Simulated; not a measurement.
# The vacancy V_B in BP (F-43m) at charge −3, part 2 of 2

How does the lattice of BP (F-43m) respond to V_B at charge −3, and which states lie at the filling edge? The model is a cell of 54 host atoms with 1 B taken out.

Plane-wave PAW DFT, r2SCAN; relaxation and single points of a defect supercell at fixed charge in a uniform background.

So far: The structure; Geometry, r2SCAN.

### Step 3. Single point on the relaxed structure

Level of this step: plane-wave PAW DFT, r2SCAN; single point of a charged defect supercell on the structure relaxed with r2SCAN; PAW set soft_1.

This run also reports how far each state near the gap is spread.

Input file qm3.point/input.yaml:

```yaml
crystal:
  checkpoint: "../qm3.relax.run"
  host: checkpoint
total_charge: -3
basis:
  ecutwfc: 500
  xc_grid: 2
hamiltonian:
  xc: r2scan
  pseudopotentials: { kind: paw, paw: { folder: soft_1 } }
kpoints:
  mp_grid: { grid: [2, 2, 2], shift: [0.5, 0.5, 0.5] }
scf:
  occupations: { method: fixed }
  max_iter: 80
output:
  forces: true
  eigenvalues: true
  charged_corrections:
    epsilon: 9.31
    static_epsilon: 9.42
    defect_position: [0.666667, 0.333333, 0.666667]
  eigenstates: { localisation: true }
  populations: true
  band_densities: [{ bands: [v1, v1] }, { bands: [c1, c1] }]
  write_density: true
  write_potential: true
  volumetric_format: npy
checkpoint:
  read: "../qm3.relax.run"
  write: "../qm3.point.run"
  compress: false
  write_wavefunctions: false
  write_every: 100000
```

Started as:

```bash
> dft run input.yaml --threads 4 --pin off --max-ram 7536MiB --backend cpu --events-out ev --progress --plain --runs-dir out
```

Numbers of over 12 decimals in the logs are rounded to 6 here.

The program printed:

```text
[...]
Warning: the atoms were moved onto the symmetric positions of the space group found under crystal.symmetry.tolerance 1.0e-5 (fractional; [...]
Warning: at least one further symmetry operation maps every atom of the structure, as the run holds it, onto an atom to within 2.31e-5 (fractional), and is not used: no operation is sought that the atoms, as the run holds them, miss by more than 2.00e-5, [...]
Warning: checkpoint.read: the run can stay near the saved state's solution: 44 site(s) moved relative to the saved geometry (max |Δs| = 5.979e-6 fractional); [...]
crystal.checkpoint: the structure is that of <dir>, a `relax` run, at its step 8: its result, under r2scan at a charge of -3 e; 53 atoms read, 0 with a starting moment; crystal.structure_sha256 for this input is
[...]
Crystal: 53 atoms, lattice volume = 630.129 Å³
Basis set: ecut = 500 eV, 16049 PW (Γ), exchange–correlation on 144×144×144 points (8 copies of the dense FFT grid, shifted against one another)
Bands: 161, of which v1, the nominal top of the filled ones, is band 108 counted from 1 (107 counted from 0)
Symmetry: 2 space group operations
[...]
k-points: 3 of 8 (time reversal used)
[...]
SCF iter   1: F=—  HF=-24560.482665 eV  |F-HF|=—  |Δ(HF+E_count)|=         —  Δρ=1.55e-6  dr2=2.01e-8  dr2_τ=4.13e-8  ethr=2.84e-7  ⟨swp⟩=5.3  Hψ=3210  notcnv=0  defer=153
eigensolver tolerance schedule: the retry pair's looser diagonalisation over-reported the residual by 30433.95 of it (diagonalisation noise at an unbounded share of the residual, at the tolerance the schedule requests for it); [...]
[...]
SCF iter   2: F=—  HF=-24560.482460 eV  |F-HF|=—  |Δ(HF+E_count)|=   2.05e-4  Δρ=9.69e-7  dr2=9.08e-9  dr2_τ=4.24e-10  ethr=9.32e-12  ⟨swp⟩=26.7  Hψ=6373  notcnv=0
SCF iter   3: F=-24560.482460 eV  HF=-24560.482460 eV  |F-HF|=2.07e-10  |Δ(HF+E_count)|=  1.71e-10  Δρ=6.51e-7  dr2=2.98e-9  dr2_τ=3.62e-11  ethr=4.20e-12  ⟨swp⟩=7.0  Hψ=2383  notcnv=0
SCF 1 converged in 3 iterations: F = -24560.482460 eV  dr2 = 2.98e-9
[...]
SCF converged after 3 iterations
Free energy (F): -24560.482460 eV
[...]
Internal energy: -24560.482460 eV  (E = F + TS)
E sigma→0 (E₀):  -24560.482460 eV
Fermi energy:    10.128076 eV
[...]
--- Forces (eV/Å), atoms counted from 1 ---
  atom   1  B     -0.00001260     0.00010938     0.00001739
  atom   2  P     -0.00023597    -0.00011575     0.00010676
  [... 19 atoms left out ...]
  atom  22  P     -0.00000149    -0.00033064    -0.00033064
  [... 1 atom left out ...]
  atom  24  P      0.00043398    -0.00037902    -0.00048776
  atom  25  B     -0.00004959    -0.00030449     0.00033092
  [... 2 atoms left out ...]
  atom  28  P      0.00043398    -0.00048776    -0.00037902
  atom  29  B      0.00014578    -0.00031552    -0.00031552
  [... 7 atoms left out ...]
  atom  37  B      0.00031420     0.00010413     0.00008636
  [... 2 atoms left out ...]
  atom  40  P      0.00021790    -0.00025328    -0.00025328
  atom  41  B      0.00009668    -0.00031882     0.00019439
  [... 1 atom left out ...]
  atom  43  B     -0.00012330     0.00001128    -0.00033825
  [... 1 atom left out ...]
  atom  45  B      0.00009668     0.00019439    -0.00031882
  [... 8 atoms left out ...]
  max |Σ_I F_I| component: 2.69e-3 eV/Å
--- Charged-cell corrections in eV (Makov–Payne, q = -3.000 e, ε = 9.310 of the electrons, 9.420 with the ions) ---
[...]
E_corr1          = +2.344829  (monopole, q²α_M/2εL)
  F Makov-Payne    = n/a  (the rows are of the electrons' constant alone; dft place-levels tells what screens the charge)
[...]
--- Band table (eV) ---
[...]
[... further k-points left out ...]
--- Löwdin populations: 53 sites ---
  site symbol       q [e]
     0      B      3.6601
     1      P      4.3330
  [... 19 atoms left out ...]
    21      P      4.7397
  [... 1 atom left out ...]
    23      P      4.7414
    24      B      3.6642
  [... 2 atoms left out ...]
    27      P      4.7414
    28      B      3.6658
  [... 7 atoms left out ...]
    36      B      3.6642
  [... 2 atoms left out ...]
    39      P      4.7414
    40      B      3.6658
  [... 1 atom left out ...]
    42      B      3.6649
  [... 1 atom left out ...]
    44      B      3.6658
  [... 8 atoms left out ...]
  spilling = 0.008830 (of n_electrons = 216.000000)
--- Band densities, each state counted as filled ---
  window                                       electrons  max residual (eV)  cut levels
  bands: [v1, v1]                               2.000000             3.4e-9           1
  bands: [c1, c1]                               2.000000             1.7e-4           1
```

Wall time 37 s (4 threads of Arm Neoverse V1, shared host); peak memory 2.1 GiB.

States next to the filling edge at the first k-point, on the run's own zero (eigenstates.tsv). The participation number counts the atoms that a state is spread over, of 53; bands count from 0.

```csv
spin,band,energy (eV),occupation,participation,largest share on,share
both,102,7.802,2.00,48.0,P47,0.03
both,103,8.464,2.00,45.5,P40,0.04
both,104,8.464,2.00,45.5,P24,0.03
both,105,9.548,2.00,6.8,P22,0.35
both,106,10.128,2.00,8.7,P24,0.22
both,107,10.128,2.00,8.7,P40,0.29
both,108,10.855,0.00,50.5,P8,0.03
both,109,10.855,0.00,50.5,P40,0.03
both,110,10.873,0.00,49.0,P14,0.03
both,111,11.132,0.00,46.1,P8,0.03
both,112,11.132,0.00,46.1,B3,0.03
```

Under r2SCAN at the first k-point of a 2×2×2 shifted mesh, the highest filled state is spread over 9 of 53 atoms, and the lowest empty one, 0.73 eV above it, is spread over 51 of 53 atoms.

Löwdin populations of the atoms near the centre, and their excess over far atoms of the same element, which can also hold differences between inequivalent host sites (the log counts sites from 0):

```csv
atom,distance from the centre (Å),electrons,excess
P22,1.86,4.740,0.400
P24,1.88,4.741,0.401
P28,1.88,4.741,0.401
P40,1.89,4.741,0.401
B29,3.18,3.666,0.003
B41,3.19,3.666,0.003
B25,3.19,3.664,0.001
B43,3.19,3.665,0.002
```

Smooth density of the highest filled band in the ac plane at fractional y = 0.333, through the centre, with atoms of B within 0.45 Å of it.

Values in units of 1e-2 Å⁻³, 13 rows by 16 columns, each cell a mean:
```
0.2 0.2 0.1 0.1 0.2 0.7 2.3 1.4 0.6 0.3 0.3 0.2 0.2 0.2 0.1 0.0
0.0 0.1 0.1 0.1 0.2 0.2 0.3 0.8 3.7 5.9 2.8 0.4 0.1 0.2 0.3 0.1
0.0 0.0 0.0 0.1 0.1 0.0 0.1 0.6 3.9 9.1 6.6 1.5 0.2 0.0 0.2 0.2
0.1 0.3 0.2 0.2 0.4 0.2 0.2 0.2 0.7 1.8 1.7 0.7 1.0 0.7 0.1 0.2
0.3 0.9 1.2 0.4 0.3 0.5 1.0 0.5 0.3 0.3 0.1 0.9 5.1 6.4 1.3 0.3
0.5 0.2 0.9 0.7 0.1 0.4 0.6 0.5 0.3 0.3 0.3 0.9 5.1 9.9 3.1 0.3
1.0 0.3 0.1 0.2 0.2 0.1 0.1 0.1 0.2 0.5 0.4 0.3 1.1 2.7 1.5 1.0
1.4 0.3 0.0 0.0 0.1 0.1 0.0 0.0 0.2 0.8 0.9 0.2 0.1 0.2 0.6 2.3
1.2 0.9 0.5 0.1 0.0 0.1 0.1 0.1 0.2 0.5 0.6 0.2 0.0 0.1 0.3 1.0
1.1 2.2 1.9 0.8 0.2 0.0 0.1 0.2 0.2 0.2 0.3 0.4 0.2 0.1 0.2 0.1
0.1 0.4 0.8 1.2 1.2 0.3 0.0 0.1 0.4 1.1 0.7 0.2 0.1 0.1 0.1 0.1
0.0 0.0 0.2 1.0 2.3 0.8 0.2 0.2 0.1 0.6 1.1 0.4 0.1 0.0 0.1 0.2
0.1 0.1 0.0 0.3 1.6 1.2 1.2 1.0 0.7 0.4 0.4 0.2 0.0 0.0 0.1 0.2
```
Columns run along a (9.6 Å), rows up along c (9.6 Å). Atoms in or near the plane, at fractional coordinates: B at (0.00, 0.00), B at (0.00, 0.34), B at (0.00, 0.66), B at (0.34, 0.00), B at (0.33, 0.33), B at (0.34, 0.66), B at (0.66, 0.00), B at (0.66, 0.34).

Smooth density of the lowest empty band in the ac plane at fractional y = 0.333, through the centre, with atoms of B within 0.45 Å of it.

Ten steps, logarithmic in the rise over the least value, from '0' (0.40 × 1e-3 Å⁻³) to '9' (8.90 × 1e-3 Å⁻³), each cell a mean:
```
899764578888755567899765677
788777667777655556788877767
567778764554346654567788875
445677764100046886545678875
655556676542136788755556777
876555688875334677766556789
997544689997543455666655799
998642467898655544567764688
777654455688656664457875467
666777754467666776446887556
555789864345667776545677655
444678875345667765543456555
544567766655566666543222466
765456778876555678875302577
876545689998644568997512678
787644577899753356899632688
777654456788754445799753578
766555435777777755678776667
554346643566788864456678765
333335654445678874334567875
654333455544567775555566777
876433467765445667776556788
997543567876444567997645789
999743577787644567899744688
```
Columns run along a (9.6 Å), rows up along c (9.6 Å). Atoms in or near the plane, at fractional coordinates: B at (0.00, 0.00), B at (0.00, 0.34), B at (0.00, 0.66), B at (0.34, 0.00), B at (0.33, 0.33), B at (0.34, 0.66), B at (0.66, 0.00), B at (0.66, 0.34).

Valence density in the ac plane at fractional y = 0.333, through the centre, with atoms of B within 0.45 Å of it. It is the smooth field of the valence electrons, not physical close to the nuclei.

Ten even steps from '_' (0.07 e/Å³) to '@' (0.75 e/Å³), each cell a mean:
```
##@@@@##****##%%@@##@@@@##**++**@@@@##%%@@##****##@@@@
####%%%%%%##%%@@%%####%%%%%%####@@@@######%%%%##%%@@%%
==----++######%%**==--==++##%%##%%##++----++########**
--......--**%%%%**--....::==##%%%%**--......--**%%%%**
--..____..--##%%##--..____..--**##++--..____..--##%%##
++::______..++%%%%++::______..::----::________::++%%%%
##==::..__..==##@@##==::..______....________..::==##@@
**##**==----++%%##**%%**==----::..______..::----++%%##
##@@@@%%****##@@@@##@@@@%%####**--..____::==**####@@@@
%%##%%@@@@%%%%@@@@%%##%%%%%%%%%%##==..__::++%%%%%%@@%%
==--==++######%%##++--==++**####%%**::....--##%%####**
--......--**%%%%**--......--++##%%##--..__..==##%%##++
--..____..--##%%##--..____..--**@@##==..____..==##%%**
++::______::++%%%%++::______::++@@@@++::______::++%%@@
%%++::..__..==%%@@%%==::..__::==%%@@%%++::..__..==%%@@
++%%**==::--++%%##**%%++------++%%##**##++------++####
##@@@@%%****##@@@@##@@@@##****##@@@@##%%@@##****##%%@@
####%%@@@@##%%@@%%####%%%%%%##%%@@@@######%%%%##%%@@%%
==----++########**==----++######%%##==----++########**
--......--**%%%%**--......--**%%%%**--......--**%%%%**
--..____..--##@@##--..____..--##@@##--..____..--##@@##
++::______::++@@@@++::______::++@@@@++::______::++%%@@
%%==::____..==%%@@%%++::..__::==%%@@%%==::____..==##@@
++##++--::--++####++%%**--::--++%%##**##++--::--++####
```
Columns run along a (9.6 Å), rows up along c (9.6 Å). Atoms in or near the plane, at fractional coordinates: B at (0.00, 0.00), B at (0.00, 0.34), B at (0.00, 0.66), B at (0.34, 0.00), B at (0.33, 0.33), B at (0.34, 0.66), B at (0.66, 0.00), B at (0.66, 0.34).

From the caveats of place-levels on the r2SCAN run of this state at a 2×2×2 shifted mesh, each cut to its opening words:

- charge −3: it parts from the run at its places by a charge that spreads by about 1.4 Å along one vector (1.4 Å or more is wide), by its potential at epsilon 9.31, taken [...]
- charge −3: a band-filling correction moves a carrier to the host's band edge, which changes its energy by -0.671 eV
- charge −3: its alignment with the host at atomic sites is doubtful: the mean over the far sites moves by +0.2845 eV from their farther parts to their nearer, more than [...]

### Step 4. Results

```yaml
charge: −3
total_moment: none, the run has no spin polarisation
energy_gained_in_the_first_finished_relaxation_of_this_state_as_set_up: 2.00 eV, from the randomly displaced start
largest_displacement_from_the_ideal_sites: 0.10 Å
atoms_nearest_to_the_centre: P 1.86, P 1.88, P 1.88, P 1.89, B 3.18, B 3.19, B 3.19, B 3.19, B 3.19, B 3.19, B 3.19, B 3.19, B 3.19, B 3.20 Å
highest_filled_state_at_the_first_k_point: spread over 9 of 53 atoms
lowest_empty_state_at_the_first_k_point: 0.73 eV above it, spread over 51 of 53 atoms
```

What this shows: At charge −3 the cell relaxes by 2.00 eV from its start (a figure that depends in part on that start) in its first finished relaxation; after the last one (r2SCAN) atoms stand up to 0.10 Å from the ideal sites; at the first k-point the highest filled state is spread over 9 of 53 atoms and the lowest empty one lies 0.73 eV above it. place-levels (r2SCAN) holds charge −3 at 0 μB (lowest) and 2 μB (0.66 eV over the lowest), and puts (−1/−3) at 1.44 eV (with band filling) above the valence top, with a gap of 1.41 eV. The energy fell by 2.002 eV from the randomly displaced start; against the sites as typed, P22 ends farthest off, by 0.10 Å, once the mean shift is taken out. Against a neutral run at the same places, place-levels reads the difference in charge as wide (1.44 Å where it is widest against the cell, wide from 1.36 Å); the carrier so read can be that of either run. Under r2SCAN at a 2×2×2 shifted mesh, the place-levels run that reads this state adds a band-filling term of -0.67 eV, which it does where it finds carriers beyond a band edge of the host. Limits: r2SCAN makes the gap too small and tends to spread out bound carriers.

[Logs are printed without paths, hosts, clocks, repeated set-up lines and the standing remarks that a program may print on its own settings, such as how far it seeks lower states.]

[Hosts, paths, dates, database ids (printed as entryN), source tags and the programs' standing remarks are cut or masked in the printed files.]

[A defect's name tells the site on which it was built; relaxed atoms can leave that site.]

[For some hosts the program warned that the k-mesh of the response run may be too coarse for force constants and the static dielectric constant; such warnings are not shown here.]
